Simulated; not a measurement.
# Dielectric response of GaP (110) films, part 3 of 3

Aim: the electronic and static ε of zincblende GaP (110) from films of several thicknesses in a field.

Plane-wave DFT, PBE, built-in PAW (the session's first sound run).

So far, gap on the k-mesh (eV): step 2 (relaxing the film, 10 atoms, units 5) 0.972; step 15 (relaxation, 24 atoms, units 12) 1.08; step 17 (the relaxed film, single point, 24 atoms, units 12) 1.08; step 18 (single point, 24 atoms, units 12, field 0.05 V/Å) 1.03; step 19 (single point, 24 atoms, units 12, field -0.05 V/Å) 1.03.

## Step 20: Response with the atoms held, 24 atoms, units 12

This step: plane-wave DFT, PBE, built-in PAW; response to a field along the normal, atoms held.

Local field over the applied field, running mean. From the potentials at -0.05 and 0.05 V/Å; running mean over 1.927 Å, taken twice. Table of local field over applied field by z:

```
z (Å)  local field over applied field
    4                           0.999
    5                           0.988
    6                           0.926
    7                           0.721
    8                           0.397
    9                           0.151
   10                          0.0785
   11                          0.0854
   12                          0.0893
   13                          0.0882
   14                          0.0905
   15                          0.0927
   16                          0.0929
   17                          0.0929
   18                          0.0931
   19                          0.0933
   20                          0.0933
   21                          0.0932
   22                          0.0929
   23                          0.0929
   24                          0.0928
   25                          0.0911
   26                          0.0883
   27                          0.0890
   28                          0.0874
   29                          0.0777
   30                           0.124
   31                           0.337
   32                           0.662
   33                           0.900
   34                           0.983
```

The induced dipole is that of a conductor 22.02 Å thick.

## Step 21: Relaxing in the field, 24 atoms, units 12, field 0.05 V/Å

This step: plane-wave DFT, PBE, built-in PAW.

The same pair of relaxations in the field for this thickness.

input.yaml

```yaml
crystal:
  lattice:
    - [3.85373196, 0.0, 0.0]
    - [0.0, 5.45, 0.0]
    - [0.0, 0.0, 39.1955257661]
  atoms:
    - { symbol: Ga, position: [0.5, 0.5607893207, 0.2359191941] }
    - { symbol: P, position: [0.0, 0.7717989862, 0.2196943071] }
    - { symbol: Ga, position: [0.0, -0.0126880592, 0.2730468654] }
    - { symbol: P, position: [0.5, 0.2405134967, 0.2757872582] }
    - { symbol: Ga, position: [0.5, 0.491737028, 0.3259164583] }
    - { symbol: P, position: [0.0, 0.7455238383, 0.3245365341] }
    - { symbol: Ga, position: [0.0, -0.0096831238, 0.3747857465] }
    - { symbol: P, position: [0.5, 0.2426083497, 0.3754850353] }
    - { symbol: Ga, position: [0.5, 0.4914523729, 0.4252904011] }
    - { symbol: P, position: [0.0, 0.7435246377, 0.4249412967] }
    - { symbol: Ga, position: [0.0, -0.0088486209, 0.4749093729] }
    - { symbol: P, position: [0.5, 0.2432721004, 0.4751456294] }
    - { symbol: Ga, position: [0.5, 0.4911513709, 0.5250906228] }
    - { symbol: P, position: [0.0, 0.7432720928, 0.5248543749] }
    - { symbol: Ga, position: [0.0, -0.0085476506, 0.5747095949] }
    - { symbol: P, position: [0.5, 0.2435246141, 0.5750587074] }
    - { symbol: Ga, position: [0.5, 0.4903168328, 0.6252142491] }
    - { symbol: P, position: [0.0, 0.74260831, 0.6245149688] }
    - { symbol: Ga, position: [0.0, -0.0082630375, 0.6740835397] }
    - { symbol: P, position: [0.5, 0.2455237754, 0.6754634687] }
    - { symbol: Ga, position: [0.5, 0.4873118436, 0.7269531292] }
    - { symbol: P, position: [0.0, 0.740513412, 0.7242127464] }
    - { symbol: Ga, position: [0.0, 0.0607892209, 0.7640808069] }
    - { symbol: P, position: [0.5, 0.2717988887, 0.7803056922] }
kpoints:
  mp_grid: { grid: [8, 6, 1] }
hamiltonian:
  xc: pbe
scf:
  occupations: { method: fixed }
  convergence: { dr2_threshold: 1.0e-10 }
efield:
  axis: 3
  dipole_correction: true
  ramp_position: 0.97
  ramp_width: 0.06
  amplitude: 0.05
relax:
  f_tol: 0.0006
  max_steps: 70
output:
  write_potential: true
  write_density: true
  volumetric_format: npy
```

Command:

```console
dft run input.yaml --threads 4 --pin off --max-ram 8192MiB --backend cpu --events-out ev --progress --plain --runs-dir out
```

It took 3.6 min on 4 threads of Arm Neoverse V2, shared host; peak memory 2.9 GiB.

Hardly anything moved in the relaxation; the energy changed by under 0.2 meV an atom.

The relaxation took 3 steps and lowered the energy by 5.7e-5 eV; the largest force on the free atoms ends at 4.1e-4 eV/Å.

The dipole is 0.130 e·Å, and the gap on the mesh 1.041 eV.

## Step 22: Relaxing in the field, 24 atoms, units 12, field -0.05 V/Å

Changes to input.yaml since step 21:

```diff
@@ -42,3 +42,3 @@
   ramp_width: 0.06
-  amplitude: 0.05
+  amplitude: -0.05
 relax:
```

Run time: 3.7 min. Hardware: 4 threads; peak memory 2.9 GiB; 15 min of CPU time.

Hardly anything moved in the relaxation; the energy changed by under 0.2 meV an atom.

The relaxation took 3 steps and lowered the energy by 5.7e-5 eV; the largest force on the free atoms ends at 4.1e-4 eV/Å.

The dipole is -0.130 e·Å, and the gap on the mesh 1.041 eV.

## Step 23: Response with the atoms relaxed, 24 atoms, units 12

This step: plane-wave DFT, PBE, built-in PAW; response to a field along the normal, atoms relaxed.

This step gave:

* equivalent conductor thickness p/(ε₀AE): 22.40 Å
* inner field over outer field: 0.07739
* local ε in the middle: 12.92

Local field over the applied field, running mean. From the potentials at -0.05 and 0.05 V/Å; running mean over 1.927 Å, taken twice. The local field over applied field by z:

z (Å), local field over applied field and a bar:
```
        4      0.999 ##############################
        5      0.988 ##############################
        6      0.921 ############################
        7      0.717 #####################
        8      0.409 ############
        9      0.138 ###
       10      0.040 
       11      0.063 #
       12      0.083 #
       13      0.080 #
       14      0.071 #
       15      0.074 #
       16      0.079 #
       17      0.077 #
       18      0.075 #
       19      0.077 #
       20      0.078 #
       21      0.075 #
       22      0.076 #
       23      0.079 #
       24      0.077 #
       25      0.071 #
       26      0.076 #
       27      0.084 #
       28      0.071 #
       29      0.039 
       30      0.102 ##
       31      0.350 ##########
       32      0.663 ###################
       33      0.892 ###########################
       34      0.982 #############################
```

The induced dipole is that of a conductor 22.40 Å thick.

## Step 24: Electronic ε from the series

This step: plane-wave DFT, PBE, built-in PAW; permittivity from the thickness series, atoms held.

Each added layer adds t(1 − 1/ε) to the dipole term, so the slope against thickness gives ε without a choice of where the film ends.

This step gave:

```
slope                : 0.9065
intercept of the fit : 2.101 Å
ε of the interior    : 10.69
```

Table of equivalent conductor thickness by distance between the outer atoms:

```
distance between the outer atoms (Å)  equivalent conductor thickness (Å)
                                8.26                                9.59
                               14.15                                14.9
                               21.97                                22.0
```

By hand, from the thinnest and the thickest film: slope = (22.018 − 9.588) / (21.973 − 8.260) = 0.906, so ε = 1/(1 − 0.906) = 10.7.

## Step 25: Static ε from the series

This step: plane-wave DFT, PBE, built-in PAW; permittivity from the thickness series, atoms relaxed.

The same fit for the relaxed films. The nearer its slope lies to 1, the more ε hangs on small errors.

Numbers from this step:

```
slope                : 0.9224
intercept of the fit : 2.128 Å
ε of the interior    : 12.88
```

Equivalent conductor thickness against distance between the outer atoms:

```
distance between the outer atoms (Å)  equivalent conductor thickness (Å)
                                8.26                                9.75
                               21.97                                22.4
```

By hand, from the thinnest and the thickest film: slope = (22.396 − 9.748) / (21.973 − 8.261) = 0.922, so ε = 1/(1 − 0.922) = 12.9. One nm of such a film has the capacitance of 3.9/12.9 = 0.30 nm of SiO₂ (its equivalent oxide thickness).

## Step 26: The bulk crystal

This step: plane-wave DFT, PBE, built-in PAW.

System of this step: zincblende GaP. It takes space group F-43m (No. 216, cubic). The conventional cell has a = 5.450 Å, b = 5.450 Å, c = 5.450 Å, α = 90.00°, β = 90.00°, γ = 90.00°. Nearest to Ga lie 4 P at 2.36 Å. Nearest to P lie 4 Ga at 2.36 Å. Farther neighbours are not listed.

Band edges are better read in the bulk than in a thin slab, where confinement and surface states shift them. The bulk run gives them against its mean potential.

input.yaml

```yaml
crystal:
  lattice:
    - [0.0, 2.725, 2.725]
    - [2.725, 0.0, 2.725]
    - [2.725, 2.725, 0.0]
  atoms:
    - { symbol: Ga, position: [0.0, 0.0, 0.0] }
    - { symbol: P, position: [0.25, 0.25, 0.25] }
kpoints:
  mp_grid: { grid: [10, 10, 10] }
  band_path: { path: [VBM, CBM], npoints: 1 }
hamiltonian:
  xc: pbe
scf:
  occupations: { method: fixed }
  convergence: { dr2_threshold: 1.0e-09 }
output:
  eigenvalues: true
checkpoint:
  write: bulk.run
  compress: false
  write_wavefunctions: false
```

Run time: 1.4 s. Hardware: 4 threads; peak memory 0.31 GiB.

Numbers from this step:

```yaml
gap_on_the_k_mesh: 1.605 eV
gap_along_the_path: 1.592 eV
smallest_direct_gap_along_the_path: 1.831 eV
gap_the_smaller_of_path_and_mesh: 1.592 eV
```

The gap is 1.59 eV.

## Step 27: Band edges against the vacuum, levels PBE

This step: plane-wave DFT, PBE, built-in PAW; band edges against the vacuum, bulk levels by PBE.

System of this step: GaP (110), 12 units. The cell holds 24 atoms: 12 Ga and 12 P. Its edges and angles: a = 3.854 Å, b = 5.450 Å, c = 39.196 Å, α = 90.0°, β = 90.0°, γ = 90.0°. It derives from GaP (zincblende GaP). Vacuum lies along c.

The averaged potential in the middle of the thickest slab ties the bulk's levels to the vacuum level.

align.yaml

```yaml
surface:
  bulk: { run: bulk.run }
  slab: { run: end12.run, axis: 3 }
  face: plus
  period: 1.92687
```

Command:

```console
dft align-bands align.yaml -- --threads 4 --pin off
```

Elapsed: 0.06 s, on 4 threads.

Numbers from this step:

```
ionisation energy : 5.110 eV
electron affinity : 3.518 eV
slab level shift  : -0.1102 eV
```

Check by hand: ionisation energy less affinity, 5.11 − (3.52) = 1.59 eV, is the bulk gap at this level.

The program warns that the averaged potential varies by 0.10 eV in the slab's middle, which these edges carry as an error.

## Step 28: The bulk with HSE06, k-mesh 6×6×6

This step: plane-wave DFT, HSE06, built-in PAW.

System of this step: zincblende GaP. Symmetry: F-43m, No. 216, cubic system. The conventional cell has a = 5.450 Å, b = 5.450 Å, c = 5.450 Å, α = 90.00°, β = 90.00°, γ = 90.00°. Nearest to Ga lie 4 P at 2.36 Å. P has 4 Ga at 2.36 Å nearest. Farther neighbours are not listed.

A hybrid functional removes part of the gap error, and is affordable in the small bulk cell.

input.yaml, the sections that differ from step 26:

```yaml
kpoints:
  mp_grid: { grid: [6, 6, 6] }
hamiltonian:
  xc: hse06
scf:
  occupations: { method: fixed }
  convergence: { dr2_threshold: 1.0e-08 }
checkpoint:
  write: bulk-hse.run
  compress: false
  write_wavefunctions: false
# crystal, output: as in step 26
```

Command:

```console
dft run input.yaml --threads 4 --pin off --max-ram 8192MiB --backend cpu --events-out ev --progress --plain --runs-dir out
```

Run time: 4.7 s. Hardware: 4 threads; peak memory 1.2 GiB.

Numbers from this step:

```
gap on the k-mesh : 2.289 eV
```

The gap is 2.29 eV.

## Step 29: Band edges against the vacuum, levels HSE06

This step: plane-wave DFT, PBE, built-in PAW; band edges against the vacuum, bulk levels by HSE06.

System of this step: GaP (110), 12 units. The cell holds 24 atoms: 12 Ga and 12 P. Its edges and angles: a = 3.854 Å, b = 5.450 Å, c = 39.196 Å, α = 90.0°, β = 90.0°, γ = 90.0°. It derives from GaP (zincblende GaP). Vacuum lies along c.

The same line-up with the hybrid's levels.

align.yaml

```yaml
surface:
  bulk: { run: bulk.run, levels_from: { run: bulk-hse.run } }
  slab: { run: end12.run, axis: 3 }
  face: plus
  period: 1.92687
```

Command:

```console
dft align-bands align.yaml -- --threads 4 --pin off
```

Wall time 0.07 s (4 threads).

Numbers from this step:

```
ionisation energy : 5.542 eV
electron affinity : 3.253 eV
```

Check by hand: ionisation energy less affinity, 5.54 − (3.25) = 2.29 eV, is the bulk gap at this level.

The program warns that the averaged potential varies by 0.10 eV in the slab's middle, which these edges carry as an error.

## Step 30: The same run with other settings: basis.xc_grid = 4 and crystal.symmetry = {"detect": false}

This step: plane-wave DFT, PBE, built-in PAW.

System of this step: GaP (110), 5 units. The cell holds 10 atoms: 5 Ga and 5 P. Its edges and angles: a = 3.854 Å, b = 5.450 Å, c = 25.707 Å, α = 90.0°, β = 90.0°, γ = 90.0°. It derives from GaP (zincblende GaP). Vacuum lies along c.

A run with a changed input: it repeats the earlier run at 0.05 V/Å, 5 units with basis.xc_grid to 4 and crystal.symmetry to detect: false.

input.yaml

```yaml
crystal:
  lattice:
    - [3.85373196, 0.0, 0.0]
    - [0.0, 5.45, 0.0]
    - [0.0, 0.0, 25.7074639149]
  atoms:
    - { symbol: Ga, position: [0.5, 0.5501887195, 0.3635895272] }
    - { symbol: P, position: [0.0, 0.7619574092, 0.3393379448] }
    - { symbol: Ga, position: [0.0, -0.0247747276, 0.4210707259] }
    - { symbol: P, position: [0.5, 0.2289459089, 0.4240515638] }
    - { symbol: Ga, position: [0.5, 0.4808343757, 0.5000000005] }
    - { symbol: P, position: [0.0, 0.7365310939, 0.500000001] }
    - { symbol: Ga, position: [0.0, -0.0247747463, 0.5789292718] }
    - { symbol: P, position: [0.5, 0.2289458903, 0.5759484386] }
    - { symbol: Ga, position: [0.5, 0.5501886936, 0.6364104724] }
    - { symbol: P, position: [0.0, 0.7619573827, 0.660662054] }
  symmetry: { detect: false }
kpoints:
  mp_grid: { grid: [8, 6, 1] }
hamiltonian:
  xc: pbe
scf:
  occupations: { method: fixed }
  convergence: { dr2_threshold: 1.0e-10 }
efield:
  axis: 3
  dipole_correction: true
  ramp_position: 0.97
  ramp_width: 0.06
  amplitude: 0.05
output:
  write_potential: true
  write_density: true
  volumetric_format: npy
basis:
  xc_grid: 4
```

Command:

```console
dft run input.yaml --threads 4 --pin off --max-ram 8192MiB --backend cpu --events-out ev --progress --plain --runs-dir out
```

Wall time 33 s (4 threads); peak memory 1.8 GiB.

This step gave:

| Item | Value |
| --- | --- |
| gap on the k-mesh | 0.9715 eV |
| dipole along the normal | 0.05564 e·Å |

```
                     quantity  this run  earlier run  difference
dipole along the normal (e·Å)   0.05564      0.05564     -1.5e-7
       gap on the k-mesh (eV)    0.9715       0.9715     -3.0e-6
```

Nothing in the table moves by 0.01 in its unit (for the dipole 0.5 % and 5e-5 e·Å).

## Step 31: A changed input: scf.n_extra_bands = 1

Another changed input: it repeats the earlier run at 0.05 V/Å, 5 units with scf.n_extra_bands to 1.

Changes to input.yaml since step 30:

```diff
@@ -16,3 +16,2 @@
     - { symbol: P, position: [0.0, 0.7619573827, 0.660662054] }
-  symmetry: { detect: false }
 kpoints:
@@ -24,2 +23,3 @@
   convergence: { dr2_threshold: 1.0e-10 }
+  n_extra_bands: 1
 efield:
@@ -34,3 +34 @@
   volumetric_format: npy
-basis:
-  xc_grid: 4
```

Run time: 20 s. Hardware: 4 threads; peak memory 1.2 GiB.

```
                     quantity  this run  earlier run  difference
dipole along the normal (e·Å)   0.05564      0.05564     -1.3e-6
       gap on the k-mesh (eV)    0.9715       0.9715     -2.9e-7
```

Nothing in the table moves by 0.01 in its unit (for the dipole 0.5 % and 5e-5 e·Å).

## Step 32: Summary of results

```
electronic ε from the thickness series : 10.7
static ε from the thickness series     : 12.9
local electronic ε, middle of 12 units : 10.7
ionisation energy, levels by PBE       : 5.11 eV
electron affinity, levels by PBE       : 3.52 eV
ionisation energy, levels by HSE06     : 5.54 eV
electron affinity, levels by HSE06     : 3.25 eV
```

What this shows: The films give an electronic ε of 10.7 and a static ε of 12.9. The slope of the series and the field inside the thickest film give 10.7 and 10.7, in agreement. Ions raise ε from 10.7 to 12.9. The static value rests on two thicknesses alone. HSE06 levels deepen the valence edge by 0.43 eV on the same PBE surface dipole. The alignment warns that the averaged potential still varies by 0.10 eV in the slab's middle, which the band edges carry as an error. The in-plane lattice constants are held at typed bulk values. Semilocal functionals tend to overestimate the electronic ε a little.

Calculation against experiment:

| quantity | measured | PBE, slope of the films |
| --- | --- | --- |
| static dielectric constant (static dielectric constant (paper prints symbol eps_inf but compares it with its static value)) | 11.147 | 12.88 (+15.6 %) |

Measured values from arxiv:2105.06662 (2021).

How well it matches: The static dielectric constant is off by +15.6 %: fair agreement. The grades are ours: good and fair within 10 and 25 % for the static dielectric constant. For static dielectric constant the calculation has a static lattice, without zero-point motion or thermal motion.

[Logs are printed without paths, hosts, clocks, repeated set-up lines and the standing remarks that a program may print on its own settings, such as how far it seeks lower states.]

[Hosts, paths, dates, database ids (printed as entryN), source tags and the programs' standing remarks are cut or masked in the printed files.]

[Maps of the electrostatic potential energy from the program leave out the sawtooth potential of an applied field or a dipole correction, so their vacuum need not be flat; planar profiles and work functions include it.]
